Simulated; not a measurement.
# Bands by layer and vacuum level of the (100) face of CsCl-type ZnAg (slab Zn4Ag3), part 2 of 4

Wanted: the bands by layer, the work function or ionisation potential, and valence spectra of the (100) face of CsCl-type ZnAg (slab Zn4Ag3). Spin–orbit coupling is left out of the bands unless a step names it.

DFT, LDA, plane-wave PAW, default files, scalar-relativistic.

So far, work function, upper face (eV): step 3 (relaxing the atoms) 3.98.

## Step 4: Layer-resolved bands, DOS and potential

This is the main run. States are solved along the surface zone's path and weighed by where they lie along the normal, since photoemission sees the top layers.

Contents of input.yaml:

```yaml
crystal:
  lattice:
    - [3.156, 0.0, 0.0]
    - [0.0, 3.156, 0.0]
    - [0.0, 0.0, 25.468]
  atoms:
    - { symbol: Zn, position: [0.5, 0.5, 0.6719598992] }
    - { symbol: Ag, position: [1.0, 1.0, 0.6211665195] }
    - { symbol: Zn, position: [0.5, 0.5, 0.561960107] }
    - { symbol: Ag, position: [1.0, 1.0, 0.5] }
    - { symbol: Zn, position: [0.5, 0.5, 0.438039893] }
    - { symbol: Ag, position: [1.0, 1.0, 0.3788334805] }
    - { symbol: Zn, position: [0.5, 0.5, 0.3280401008] }
kpoints:
  mp_grid: { grid: [12, 12, 1] }
scf:
  occupations: { method: fermi_dirac, width: 0.05 }
  n_extra_bands: 8
hamiltonian:
  xc: lda
  pseudopotentials: { kind: paw }
output:
  forces: true
  write_potential: true
  volumetric_format: []
  efg: { contact_densities: true }
  dos:
    projected: true
    de: 0.05
    e_range: [-30, 12]
    method: { smearing: { sigma: 0.15, scheme: gaussian } }
  eigenstates:
    kpoints:
      - [0.5, 0.5, 0.0]
      - [0.475, 0.475, 0.0]
      - [0.45, 0.45, 0.0]
      - [0.425, 0.425, 0.0]
      - [0.4, 0.4, 0.0]
      - [0.375, 0.375, 0.0]
      # [... 40 more points ...]
      - [0.5, 0.42857143, 0.0]
      - [0.5, 0.46428571, 0.0]
    e_range: [-8.0, 4.0]
    unfold:
      supercell_matrix: [[1, 0, 0], [0, 1, 0], [0, 0, 1]]
      layers:
        axis: 3
        edges: [0.17098, 0.408437, 0.419603, 0.580397, 0.591563, 0.829019]
```

Command:

```console
$ dft run input.yaml --threads 2 --pin off --max-ram 6144MiB --backend cpu --events-out ev --progress --plain --runs-dir out
```

Numbers of over 12 decimals in the logs are rounded to 6 here.

Log:

```text
[...]
Crystal: 7 atoms, lattice volume = 253.670 Å³
Basis set: ecut = 420 eV, 4997 PW (Γ)
Bands: 61, of which v1, the nominal top of the filled ones, is band 53 counted from 1 (52 counted from 0)
Symmetry: 16 space group operations
[...]
k-points: 28 of 144
[...]
SCF iter   1: F=—  HF=-35358.075791 eV  |F-HF|=—  |Δ(HF+E_count)|=         —  Δρ=7.00e-3  dr2=1.08e-1  ethr=1.77e-3  ⟨swp⟩=12.9  Hψ=9094  notcnv=0  defer=11
[...]
SCF iter   7: F=-35358.051668 eV  HF=-35358.051668 eV  |F-HF|=3.75e-8  |Δ(HF+E_count)|=   4.99e-7  Δρ=6.95e-6  dr2=8.25e-8  ethr=9.52e-11  ⟨swp⟩=17.2  Hψ=17405  notcnv=0
SCF 1 converged in 7 iterations: F = -35358.051668 eV  dr2 = 8.25e-8
[...]
SCF converged after 7 iterations
Free energy (F): -35358.051668 eV
[...]
Internal energy: -35358.038775 eV  (E = F + TS)
E sigma→0 (E₀):  -35358.045221 eV
Entropy (-TS):   -0.012894 eV (-1.842 meV/atom)
Fermi energy:    3.829711 eV
[...]
--- Forces (eV/Å), atoms counted from 1 ---
  atom   1  Zn    -0.00000000     0.00000000    -0.02077515
  atom   2  Ag     0.00000000     0.00000000     0.01037998
  atom   3  Zn     0.00000000     0.00000000    -0.43234403
  atom   4  Ag     0.00000000    -0.00000000     0.00000000
  atom   5  Zn    -0.00000000     0.00000000     0.43234403
  atom   6  Ag    -0.00000000     0.00000000    -0.01037998
  atom   7  Zn     0.00000000     0.00000000     0.02077515
  max |Σ_I F_I| component: 6.25e-17 eV/Å
[...]
atom   1  Zn V_zz =    +6.457219   η = 0.0000   by run symmetry: allowed
            electrostatic potential = -3937.795057 V   contact ρ = 165757.883167 e/Å³
  atom   2  Ag V_zz =    -0.491971   η = 0.0000   by run symmetry: allowed
            electrostatic potential = -7468.352425 V   contact ρ = 944569.991735 e/Å³
  atom   3  Zn V_zz =    +0.141113   η = 0.0000   by run symmetry: allowed
            electrostatic potential = -3937.620529 V   contact ρ = 165749.004438 e/Å³
  atom   4  Ag V_zz =    +0.061281   η = 0.0000   by run symmetry: allowed
            electrostatic potential = -7468.614934 V   contact ρ = 944559.033564 e/Å³
  atom   5  Zn V_zz =    +0.141113   η = 0.0000   by run symmetry: allowed
            electrostatic potential = -3937.620529 V   contact ρ = 165749.004438 e/Å³
  atom   6  Ag V_zz =    -0.491971   η = 0.0000   by run symmetry: allowed
            electrostatic potential = -7468.352425 V   contact ρ = 944569.991735 e/Å³
  atom   7  Zn V_zz =    +6.457219   η = 0.0000   by run symmetry: allowed
            electrostatic potential = -3937.795057 V   contact ρ = 165757.883167 e/Å³
--- Band table (eV; the first three rows and the last of 28) ---
  k-point 0: bands = [... 49 lower, -0.7118, -0.5443, 2.2812, 4.0872, 6.0003, 7.3862, 7.8824, 8.7809, ... 4 higher]
  k-point 1: bands = [... 49 lower, -0.6765, -0.5770, 2.3581, 4.1892, 6.1185, 7.5087, 7.9837, 8.1791, ... 4 higher]
  k-point 2: bands = [... 49 lower, -0.6417, -0.2479, 2.5859, 4.4783, 6.3966, 6.4676, 7.1782, 7.8973, ... 4 higher]
  k-point 27: bands = [... 49 lower, 3.4785, 3.4785, 5.0306, 5.0377, 5.2943, 5.3552, 5.6270, 5.6270, ... 4 higher]
```

Run time: 35 s. Hardware: 2 threads of Arm Neoverse V1, shared host; peak memory 0.82 GiB.

Numbers from this step:

- free energy: -35358.0517 eV
- energy at zero smearing: -35358.0452 eV
- smearing term TS: 0.01289 eV
- Fermi energy: 3.830 eV
- DOS at the Fermi level: 1.669 states/eV/cell
- work function, upper face: 4.060 eV
- work function, lower face: 4.060 eV

A(k,E), total over k along the path and E. Zero: Fermi level.

Ten even steps from '0' (0.2 eV⁻¹) to '9' (17.8 eV⁻¹), each cell a mean:
```
001111011000000000000000000000
010110111000000000000000000110
111111100000000000000000000111
211111100000000000000000000012
210010000000000000000000000012
000000000000000000001000010000
000000000000000000000000000000
100000000000000000000000000001
000000000000000000100000000010
010000000000000000001000000100
000000000000000000000000001110
000000000000000000011011111000
000000000000000000001110100000
000000000000000000000000000000
111110000100000100000011100111
222222222233333322233322112222
222334444444444445443333233222
112234455544444444433334432211
222222222222222222223333333222
333222111110001111122222223333
444433333333233333333222233444
777889999999999998877788888777
```
Columns: k along the path (Å⁻¹) from 0 to 3.40; rows upwards: E (eV) from -7.7 to 3.60.

A(k,E), top over k along the path and E. Zero: Fermi level.

Ten even steps from '0' (0.06 eV⁻¹) to '9' (4.99 eV⁻¹), each cell a mean:
```
001111011000000000000000000000
000111111000000100000000000110
111111100000000000000000000111
221111100000000000000000000012
210010000000000001100000000012
000001000000000010011110010000
000100000000000000000000000000
110000000000000000100000000001
000000000000000000100000000010
010000000000000000011100000100
000000000000000000010000011110
000000000000000000001011111000
000000000000000000001110100000
000000000000000000000000000000
100000010100000000000011100001
332221112232223222223322111233
223344444455655555544443333322
122335666555555555444444443221
222222222222222222233344332222
333322211111111111222222233333
555444433333333333333333334455
888899999999999998888888888888
```
Columns: k along the path (Å⁻¹) from 0 to 3.40; rows upwards: E (eV) from -7.7 to 3.60.

A(k,E), middle over k along the path and E. Zero: Fermi level.

Ten even steps from '_' (0.0 eV⁻¹) to '@' (7.9 eV⁻¹), each cell a mean:
```
____..__________..________________________..________________
__..__________..______________________________________....__
....__..__....________________________________________......
::........______________________________________________..::
::..____________________________________________________..::
____________________________________________________________
____________________________________________________________
____________________________________________________________
____________________________________________________________
____________________________________________________________
________________________________________________________..__
____________________________________________....__....______
________________________________________......______________
____________________________________________________________
..........____________________________..____..__..____......
....::::--::::::::--------------------------::::..::::::....
::::::::::--====--::::::----::----==----::::--::::::::::::::
......::::------------------------::::----::::------::......
::::::::::::............................::::::::::::::::::::
----::::::..........__________........::::::::::::::::::----
==----::::::::::::::::::::::::::::::----::::::::::::::----==
++++**##%%%%@@@@@@%%@@@@@@@@@@%%%%%%##################**++++
```
Columns: k along the path (Å⁻¹) from 0 to 3.40; rows upwards: E (eV) from -7.7 to 3.60.

Peaks of A(k,E) at the labelled points: for each region the eleven nearest the zero at most, each over 6 % of that point's highest, and the highest may be left out; weight and spread sum the levels within three half widths or 0.3 eV, so near peaks share levels. Peaks of the spectral function, the first 40 of 76 rows:

```tsv
point	weight on	E (eV)	A (1/eV)	weight near the peak	rms spread of levels (eV)
M	total	-7.64	15.15	17	0.287
M	total	-7.18	11.27	14	0.316
M	total	-6.26	6.745	7	0.347
M	total	-5.82	5.049	5	0.221
M	total	-4.98	5.886	4	0.126
M	total	-4.24	5.803	5	0.295
M	total	-1.52	3.435	2	0
M	total	-0.36	3.468	2	0
M	total	1.5	5.401	6	0.243
M	total	1.76	5.167	7	0.312
M	total	2.56	2.313	2	0.229
M	top	-7.6	5.156	4.694	0.256
M	top	-7.08	3.181	5.186	0.337
M	top	-6.24	1.514	2.116	0.4
M	top	-5.82	1.778	1.337	0.21
M	top	-4.92	1.619	1.088	0.135
M	top	-4.26	2.071	1.62	0.258
M	top	-1.52	0.829	0.472	0
M	top	-0.36	1.228	0.724	0
M	top	1.5	1.74	1.795	0.228
M	top	2.56	0.625	0.421	0.215
M	middle	-7.22	5.116	5.164	0.342
M	middle	-6.28	3.516	2.532	0.23
M	middle	-5	2.571	1.691	0.1
M	middle	-3.96	2.14	1.591	0.125
M	middle	-1.52	1.575	0.936	0
M	middle	-0.36	0.81	0.433	0
M	middle	1.24	1.868	2.21	0.264
M	middle	1.8	2.147	2.882	0.347
Γ	total	-7.5	20.36	18	0.17
Γ	total	-5.54	8.509	11	0.291
Γ	total	-5.04	9.947	13	0.355
Γ	total	-4.62	8.558	9	0.242
Γ	total	-1.54	1.732	1	0
Γ	total	0.26	1.689	1	0
Γ	total	2.18	1.674	1	0
Γ	total	3.56	1.655	1	0
Γ	top	-7.38	5.608	4.899	0.178
Γ	top	-5.04	3.599	4.083	0.307
Γ	top	-4.68	2.726	3.479	0.238
```

The DOS has structure finer than the step of the table below, so its rows give means over 0.5 eV, whole bins alone (the curve runs from -11.5 to 3.83 eV). Peaks (eV: height): total -7.67: 50.9, -5.28: 20.2; Zn 3d -7.67: 45.7; Ag 4d -7.78: 4.20, -5.28: 17.4; Zn 4s -8.07: 1.05, -6.17: 1.08, 0.82: 0.921, 1.43: 0.966; Ag 5s -8.07: 0.941, -1.98: 0.657, -1.38: 0.773, -0.88: 0.695.

* holds the states left over by the projection beside any projected weight of its own, shared among the starred shells. DOS against E, zero at the Fermi level; means over each step; values in states/eV/cell:

```tsv
E (eV)	total	Zn 3d	Ag 4d	Zn 4s	Ag 5s	Zn 4p*	Ag 5p*
-10.5	0	0	0	0	0	0	0
-10.0	0.00861	0	8.8e-5	0.00349	0.00494	3.0e-5	3.0e-5
-9.5	0.291	0.00273	0.00344	0.119	0.163	0.00103	0.00126
-9.0	0.724	0.0290	0.0236	0.288	0.375	0.00331	0.00471
-8.5	2.31	0.979	0.237	0.497	0.577	0.00734	0.0105
-8.0	27.5	22.8	2.99	0.903	0.773	0.0420	0.0434
-7.5	44.6	41.3	2.30	0.555	0.334	0.0532	0.0524
-7.0	9.54	7.92	0.582	0.565	0.433	0.0186	0.0211
-6.5	5.58	1.44	2.62	0.969	0.467	0.0394	0.0376
-6.0	7.68	1.33	5.27	0.749	0.231	0.0547	0.0454
-5.5	17.1	1.76	14.4	0.390	0.331	0.101	0.0801
-5.0	17.5	1.31	15.4	0.324	0.275	0.0974	0.0769
-4.5	12.3	0.624	10.8	0.534	0.239	0.0526	0.0444
-4.0	3.15	0.0911	2.13	0.606	0.243	0.0445	0.0379
-3.5	1.55	0.0557	0.508	0.585	0.275	0.0700	0.0560
-3.0	1.10	0.0311	0.292	0.414	0.228	0.0749	0.0581
-2.5	1.75	0.0369	0.438	0.572	0.453	0.142	0.109
-2.0	2.03	0.0399	0.374	0.603	0.585	0.241	0.183
-1.5	1.77	0.0252	0.236	0.447	0.561	0.284	0.214
-1.0	2.45	0.0283	0.251	0.657	0.564	0.542	0.408
-0.5	2.03	0.0202	0.156	0.481	0.450	0.526	0.395
0.0	1.92	0.0176	0.122	0.392	0.323	0.606	0.455
0.5	1.89	0.0113	0.111	0.694	0.295	0.445	0.334
1.0	2.76	0.0122	0.117	0.858	0.339	0.817	0.613
1.5	2.85	0.0149	0.101	0.812	0.442	0.844	0.634
2.0	2.18	0.0115	0.0740	0.524	0.312	0.721	0.541
2.5	2.27	0.0106	0.0473	0.429	0.331	0.831	0.623
3.0	2.32	0.00880	0.0535	0.338	0.246	0.956	0.717
3.5	2.87	0.00809	0.0716	0.406	0.244	1.22	0.918
```

This run's widths, added to any smearing of the DOS itself: Gaussian 0.6 eV, Lorentzian 0.05 eV plus 0.05 an eV of depth. The intensity by binding energy, zero at the Fermi level; values in % of the maximum within 13 eV:

```tsv
binding energy (eV)	21.2 eV	60 eV	1486.7 eV	5414.7 eV	9251.7 eV
-1.0	0.362	0.226	0.374	0.442	0.509
-0.5	0.487	0.280	0.514	0.741	0.987
0.0	1.31	0.557	1.54	3.61	5.98
0.5	2.17	0.853	2.65	6.69	11.4
1.0	2.77	1.09	3.31	8.07	13.6
1.5	3.10	1.26	3.54	8.00	13.1
2.0	3.84	1.57	4.16	8.57	13.5
2.5	4.67	1.89	4.81	9.00	13.4
3.0	5.51	2.24	5.46	9.20	12.8
3.5	9.19	3.45	8.66	13.1	16.5
4.0	25.7	8.22	23.0	30.9	33.9
4.5	65.9	21.2	56.5	71.7	73.3
5.0	97.3	34.9	80.0	98.2	98.3
5.5	88.1	34.0	72.9	88.2	88.6
6.0	51.0	23.3	45.0	53.4	55.6
6.5	31.8	23.9	33.6	35.3	38.2
7.0	38.6	56.5	54.1	38.9	37.2
7.5	64.5	99.4	97.6	63.0	55.2
8.0	48.5	62.5	73.4	51.8	48.3
8.5	16.9	19.6	25.2	20.8	22.4
9.0	5.59	6.46	8.25	8.11	10.2
9.5	2.76	3.15	3.98	4.07	5.22
10.0	1.71	1.91	2.37	2.21	2.59
10.5	1.19	1.30	1.60	1.40	1.51
11.0	0.892	0.949	1.17	1.01	1.05
```

Maxima picked by a test of local sharpness, so broad peaks and shoulders can be missing; peaks within 0.45 eV of a curve's cut are left out. Valence peaks, by row:

```tsv
photon energy (eV)	binding energy (eV)	height (% of the maximum within 13 eV)	main shell	its share (%)
21.2	7.6	65.91	Zn 3d	74.23
21.2	5.15	100	Ag 4d	96.48
60	7.5	100	Zn 3d	94.79
60	5.2	36.89	Ag 4d	81.14
1487	7.6	100	Zn 3d	86.2
1487	5.15	81.86	Ag 4d	91.94
5415	7.65	65.29	Zn 3d	67.66
5415	5.15	100	Ag 4d	93.7
9252	7.65	57.65	Zn 3d	55.38
9252	5.15	100	Ag 4d	91.24
9252	2.6	13.54	Zn 4s	37.27
9252	1.15	13.77	Zn 4s	40.27
```

The planar mean, electrostatic potential oscillates, so the rows of the table below give means over windows of 1.41 Å about each position, cut where the curve ends. Its maxima inside the range that stand out by 2 % of the span (Å: eV): 10.5: -5.49, 11.9: -4.48, 13.6: -4.48, 15.0: -5.49. Its minima: 9.6: -9.53, 11.2: -8.11, 12.7: -8.81, 14.3: -8.11, 15.8: -9.53.

From the Fermi level. Planar mean, electrostatic potential against z; means over each step:

```tsv
z (Å)	planar mean, electrostatic potential (eV)
0.70	4.06
2.11	4.06
3.52	4.06
4.93	4.05
6.34	3.77
7.75	-2.59
9.16	-8.66
10.57	-6.91
11.98	-6.35
13.39	-6.42
14.80	-6.86
16.21	-8.67
17.62	-3.27
19.03	3.69
20.44	4.05
21.85	4.06
23.26	4.06
24.67	4.06
```

Shapes are the site's partial DOS without matrix elements, which overweights lines from ligand s bands. Intensity against emission energy less the core level's binding energy, zero at the Fermi level; read off at these points; values in % of the unpolarised maximum:

```tsv
emission energy less the core level's binding energy (eV)	Zn L-alpha	Ag L-beta2
-11.00	3.15	7.93
-10.50	4.34	9.71
-10.00	6.37	12.2
-9.50	10.2	15.6
-9.00	19.0	20.5
-8.50	40.9	26.9
-8.00	81.0	34.5
-7.58	99.8	41.6
-7.50	98.5	43.0
-7.00	65.1	53.6
-6.50	32.9	67.6
-6.00	19.7	83.8
-5.50	14.3	96.8
-5.18	11.9	100.0
-5.00	10.7	99.3
-4.50	7.19	88.8
-4.00	4.54	70.6
-3.50	3.09	52.4
-3.00	2.31	38.5
-2.50	1.83	29.0
-2.00	1.50	22.4
-1.50	1.26	17.8
-1.00	1.06	14.3
-0.50	0.903	11.6
0.00	0.755	9.40
0.50	0.630	7.67
1.00	0.545	6.35
```

Shapes are the site's partial DOS without matrix elements, which overweights lines from ligand s bands. Emission peaks, by row:

```tsv
line	energy (eV)	height (%)
Zn L-alpha	-7.6	100
Ag L-beta2	-5.15	100
```

The spectra weight each projected shell by its atomic cross section (Dirac–Hartree–Slater) and angular factor, for unpolarised light with the analyser at 45° from the beam. Broadening, on top of any smearing of the DOS itself: a Gaussian of 0.6 eV and a Lorentzian of 0.05 eV plus 0.05 times the binding energy (full widths), Fermi edge at 20 K. Each atom is damped by exp[−depth/(λ cos θ)], θ = 75° from the normal, λ from the universal curve. Curves are cut 10 eV under the photon energy, above any shell that the free atom's threshold puts out of reach, or at the lower edge of the window: 11.2 eV at 21.2 eV, 11.5 eV at 60 eV, 11.5 eV at 1486.7 eV, 11.5 eV at 5414.7 eV and 11.5 eV at 9251.7 eV. A star in tables and legends marks shells that hold the states left over by the projection (2.9 % of the filled ones), a stand-in for orbitals that the files don't project on. Dipole terms alone, which is rough above 3 keV; no background, satellites or final-state effects.

Share of each shell in the spectrum's area (%), by photon energy:

```tsv
shell	21.2 eV	60 eV	1486.7 eV	5414.7 eV	9251.7 eV
Zn 4s	0.1	0.3	1.8	7.8	14.3
Zn 3d	26.0	68.5	43.0	21.5	14.7
Ag 5s	0.0	0.0	0.8	4.8	10.1
Ag 4d	73.5	31.1	54.1	65.3	60.2
```

Regions along c: top from 15.1 to 21.1 Å, middle from 10.7 to 14.8 Å.

States with weight above 0.08 nearest the zero at M of the zone, within the window kept, -8.0 to 3.6 eV (levels that the program groups as degenerate share a row):

```tsv
E (eV)	weight, total	weight, top	weight, middle
-3.93	1.00	0.00	1.00
-1.52	2.00	0.47	0.94
-0.35	2.00	0.72	0.43
1.20	1.00	0.29	0.35
1.21	1.00	0.22	0.50
1.47	1.00	0.38	0.22
1.52	1.00	0.36	0.24
1.80	2.00	0.55	0.89
2.12	1.00	0.14	0.67
2.58	1.00	0.28	0.35
```

States with weight above 0.08 nearest the zero at Γ of the zone, within the window kept, -8.0 to 3.6 eV (levels that the program groups as degenerate share a row):

```tsv
E (eV)	weight, total	weight, top	weight, middle
-4.99	1.00	0.32	0.35
-4.96	1.00	0.35	0.25
-4.66	1.00	0.47	0.05
-4.65	1.00	0.48	0.02
-4.54	2.00	0.28	1.42
-4.37	1.00	0.02	0.97
-1.55	1.00	0.29	0.34
0.26	1.00	0.38	0.23
2.17	1.00	0.38	0.15
3.56	1.00	0.30	0.17
```

The largest force component on a free atom is 0.021 eV/Å, so the atoms are at rest for these settings too. The work function differs by 0.08 eV from that of the relaxation's coarser mesh, a measure of the mesh error. At the Fermi level the DOS is 1.67 states/eV a cell.

(Part 2 of 4 ends here.)

[Logs are printed without paths, hosts, clocks, repeated set-up lines and the standing remarks that a program may print on its own settings, such as how far it seeks lower states.]

[Hosts, paths, dates, database ids (printed as entryN), source tags and the programs' standing remarks are cut or masked in the printed files.]

[Maps of the electrostatic potential energy from the program leave out the sawtooth potential of an applied field or a dipole correction, so their vacuum need not be flat; work functions include it.]
